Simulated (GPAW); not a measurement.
# BN (P6_3mc): the B K absorption edge, part 2 of 2

Aim: the dependence of the B K near-edge features of BN (P6_3mc) on volume.

GPAW 26.7.0; X-ray absorption from dipole matrix elements to empty bands, plane-wave PAW LDA.

So far. Step 10 (Spectrum with FCH, B atom 3): The scaled spectrum changes by 10 % r.m.s. The highest intensity below 16 eV goes from 2.1 eV (3.54) to 1.9 eV (3.66).

The database entry behind the starting cell has ideal inner coordinates that were not refined, so it need not match the best structure at ambient conditions.

### Step 12. Spectrum with FCH, B atom 3

Changed against the first core-hole run: volume scale from 1 to 1.06.

Input file xas.py:

```python
import numpy as np
from ase import Atoms
from ase.parallel import parprint, paropen
from gpaw import GPAW, PW, FermiDirac, Mixer, MixerDif, setup_paths
from gpaw.test import gen
setup_paths.insert(0, '.')
gen('B', name='fch1s', xcname='LDA', corehole=(1, 0, 1), write_xml=True)
from gpaw.mpi import world
world.barrier()

atoms = Atoms('N8B8',
    cell=[[-1.29286906, -2.2393149, -4.28135424],
     [1.29286906, 2.2393149, -4.28135424],
     [5.17147624, 0, 0]],
    scaled_positions=[[0.22916667, 0.89583333, 0.83333333],
     [0.72916667, 0.39583333, 0.83333333],
     [0.22916667, 0.89583333, 0.33333333],
     [0.72916667, 0.39583333, 0.33333333],
     [0.64583333, 0.97916667, 0.16666667],
     [0.14583333, 0.47916667, 0.16666667],
     [0.64583333, 0.97916667, 0.66666667],
     [0.14583333, 0.47916667, 0.66666667],
     [0.41666667, 0.08333333, 0.83333333],
     [0.91666667, 0.58333333, 0.83333333],
     [0.41666667, 0.08333333, 0.33333333],
     [0.91666667, 0.58333333, 0.33333333],
     [0.83333333, 0.16666667, 0.16666667],
     [0.33333333, 0.66666667, 0.16666667],
     [0.83333333, 0.16666667, 0.66666667],
     [0.33333333, 0.66666667, 0.66666667]],
    pbc=True)
atoms.calc = calc = GPAW(legacy_gpaw=True, mode=PW(500, force_complex_dtype=True), xc='LDA', setups={8: 'fch1s'},
    kpts={'size': (5, 5, 5), 'gamma': True}, occupations=FermiDirac(0.02),
    charge=0, mixer=Mixer(0.1, 5, 50), maxiter=150,
    convergence={'density': 0.0001, 'eigenstates': 1e-6}, txt='scf.txt')
energy = atoms.get_potential_energy() + calc.get_reference_energy()
ef = calc.get_fermi_level()
out = dict(energy=energy, fermi=ef, forces=atoms.get_forces().tolist())
parprint(f'all-electron energy {energy:.4f} eV, Fermi level {ef:.4f} eV')
ev = np.array([[calc.get_eigenvalues(k, s) for k in range(len(calc.get_ibz_k_points()))] for s in range(calc.get_number_of_spins())])
out['homo'], out['lumo'], out['counts'] = ev[ev < ef].max(), ev[ev > ef].min(), sorted(set((ev < ef).sum((0, 2)).tolist()))
out['filled'] = (ev[:, 0] < ef).sum(1).tolist()

from ase.units import Ha
from gpaw.xas import dipole_matrix_elements
nb = int(calc.get_number_of_electrons() / 2) + 62
top, nb = nb, nb + 8 + nb // 12
nscf = calc.fixed_density(kpts={'size': (6, 6, 6), 'gamma': True}, nbands=nb,
    convergence={'bands': top, 'eigenstates': 5e-3}, maxiter=60, txt='nscf.txt')
cell = atoms.cell.array
ops = [cell.T @ U.T @ np.linalg.inv(cell.T) for U in nscf.wfs.kd.symmetry.op_scc]
filled = [32]  # bands filled in the ground state, by spin
E = np.arange(-6, 34, 0.1)
fwhm = np.interp(E, [4, 25], [0.9, 3.5])
Y, X, zero, highest = 0, 0, 1e9, 1e9
for spin in range(nscf.get_number_of_spins()):
    wfs = nscf.wfs
    mine = wfs.bd.get_slice()  # this rank's bands
    A = dipole_matrix_elements(wfs.setups[8])
    eps = np.zeros((wfs.kd.nibzkpts, nb))
    d = np.zeros((3, A.shape[1], wfs.kd.nibzkpts, nb), complex)
    for kpt in wfs.kpt_u:
        if kpt.s == spin and 8 in kpt.P_ani:
            eps[kpt.k, mine] = kpt.eps_n * Ha
            d[:, :, kpt.k, mine] = (kpt.weight * wfs.nspins / 2) ** 0.5 * np.inner(A, kpt.P_ani[8])
    world.sum(eps)
    world.sum(d)
    T = np.einsum('amkn,bmkn->abkn', d, d.conj()).real
    T = sum(np.einsum('ai,ijkn,bj->abkn', R, T, R) for R in ops) / len(ops)
    empty = np.ones_like(eps, bool) & (np.arange(nb) >= filled[spin])
    zero, highest = min(zero, eps[empty].min()), min(highest, eps[:, top - 1].min())
    lines = [(eps, T, empty)] if spin == 0 else lines + [(eps, T, empty)]
for eps, T, empty in lines:
    f = np.einsum('aakn->akn', T).reshape(3, -1)
    x = eps.ravel() - zero
    w = np.interp(x, E, fwhm) / 2.35482
    g = np.exp(-0.5 * ((E[:, None] - x) / w) ** 2) / (w * (2 * np.pi) ** 0.5)
    Y = Y + (f * empty.ravel()) @ g.T
    X = X + (f * ~empty.ravel()) @ g.T
out.update(E=E.round(2).tolist(), xas=Y.tolist(), xes=X.tolist(), zero=zero, valid=highest - zero, nk=len(eps), nb=nb)
for i in range(0, len(E), 10):
    parprint(f'{E[i]:7.2f}', *(f'{v:10.3e}' for v in Y[:, i]))
import json
with paropen('out.json', 'w') as f:
    json.dump(out, f)
```

Command:

```bash
$ OMP_NUM_THREADS=1 mpirun -n 4 gpaw python xas.py
```

Wall time 2.9 min (4 MPI ranks of Arm Neoverse V2, shared host); peak memory 0.55 GiB.

```csv
E (eV),first run,this run
-2.0,0.00,0.00
-1.0,0.00,0.00
0.0,0.34,0.92
1.0,2.88,3.20
2.0,3.53,3.62
3.0,2.20,2.02
4.0,1.69,1.28
5.0,0.90,0.94
6.0,0.96,0.86
7.0,0.82,0.68
8.0,0.59,0.56
9.0,0.55,0.58
10.0,0.57,0.51
11.0,0.50,0.32
12.0,0.33,0.21
13.0,0.26,0.32
14.0,0.40,0.54
15.0,0.56,0.61
16.0,0.59,0.59
17.0,0.59,0.67
18.0,0.69,0.75
19.0,0.75,0.65
20.0,0.65,0.50
21.0,0.52,0.40
22.0,0.42,0.35
```

Against the first run the r.m.s. difference is 20 %. A shift of -0.4 eV leaves 9 %. The highest intensity below 16 eV goes from 2.1 eV (3.54) to 1.8 eV (3.78).

The photon energy of the zero moves by +0.18 eV.

### Step 13. The volumes side by side

```csv
volume,nearest distance (Å),shift of the zero (eV),maximum 1 (eV above own zero),maximum 2 (eV above own zero)
0.94,1.524,-0.23,2.4,19.9
0.97,1.540,-0.11,2.2,19.4
1,1.555,+0.00,2.1,18.9
1.03,1.571,+0.10,1.9,18.4
1.06,1.586,+0.18,1.8,18.0
```

The curves, each shifted by its zero's change so that they share one photon-energy axis, counted from the zero at V × 1:

```csv
E (eV),V × 0.94,V × 0.97,V × 1,V × 1.03,V × 1.06
-2.0,0.00,0.00,0.00,0.00,0.00
-1.0,0.00,0.00,0.00,0.00,0.00
0.0,0.30,0.31,0.34,0.39,0.45
1.0,2.52,2.71,2.88,3.04,3.19
2.0,3.29,3.41,3.53,3.66,3.77
3.0,2.32,2.25,2.20,2.16,2.12
4.0,1.97,1.83,1.69,1.57,1.47
5.0,0.92,0.89,0.90,0.92,0.93
6.0,1.01,0.99,0.96,0.93,0.89
7.0,0.93,0.87,0.82,0.77,0.72
8.0,0.71,0.64,0.59,0.57,0.56
9.0,0.55,0.54,0.55,0.57,0.58
10.0,0.56,0.57,0.57,0.56,0.54
11.0,0.57,0.54,0.50,0.43,0.36
12.0,0.48,0.41,0.33,0.26,0.22
13.0,0.34,0.29,0.26,0.26,0.28
14.0,0.34,0.36,0.40,0.45,0.50
15.0,0.48,0.52,0.56,0.59,0.61
16.0,0.58,0.59,0.59,0.59,0.59
17.0,0.58,0.58,0.59,0.62,0.65
18.0,0.62,0.65,0.69,0.73,0.75
19.0,0.72,0.75,0.75,0.72,0.68
20.0,0.75,0.71,0.65,0.59,0.53
```

### Step 14. Summary of results

```yaml
absorber_and_edge: B K, atom 3 of the ground-state input (counted from 1)
surroundings: 3 N at 1.56 Å and 1 N at 1.57 Å (tetrahedral, site symmetry 3m)
highest_intensity_below_16_ev: 2.1 eV above the zero, height 3.54
photon_energy_of_the_zero_with_the_added_terms: 190.2 eV (raw 195.8 eV; LDA puts this hole about 2 eV below PBE, itself good to a few eV)
```

In words: From V × 0.94 to V × 1.06 the nearest distance grows by 0.062 Å and the zero moves by +0.41 eV. Above their own zero, the maxima move from 2.4 to 1.8 eV and from 19.9 to 18.0 eV. The one highest in energy moves most, in the direction that the rule ΔE·R² ≈ constant for scattering resonances gives. The B K edge of atom 3, with 3 N at 1.56 Å and 1 N at 1.57 Å (tetrahedral, site symmetry 3m), has its highest intensity of the first 16 eV at 2.1 eV above the zero, near 192 eV in photon energy (LDA puts this hole about 2 eV below PBE, itself good to a few eV), 3.5 times the mean level of the first 20 eV (Gaussian full width 0.9 eV up to 4 eV, rising linearly to 3.5 eV at 25 eV). At the B K edge of atom 3 polarisation matters most near 2.1 eV, where the curves differ by 2.4 on this scale. The holes are only 4.9 Å apart, so the shape is probably not converged with cell size; no larger cell was run here. The mesh is coarse (0.27 Å⁻¹ between points), so small maxima may be mesh ripples. Lifetime broadening is put in by hand, and intensities beyond about 20 eV depend on it and on the partial waves; weight that the partial waves miss at high energy is lost. The structure is a published determination, not relaxed.

[Logs are printed without paths, hosts, clocks, repeated set-up lines and the standing remarks that a program may print on its own settings, such as how far it seeks lower states.]

[Hosts, paths, dates, database ids (printed as entryN), source tags and the programs' standing remarks are cut or masked in the printed files.]

[Lists of maxima count a maximum above −3 eV only where it reaches 4 % of the highest in the window and stands out from its surroundings by 2 % of it (1.5 % where it reaches 55 %); shoulders and weaker maxima are passed over, and of the rest the first, up to two pre-edge ones and the few strongest are named.]
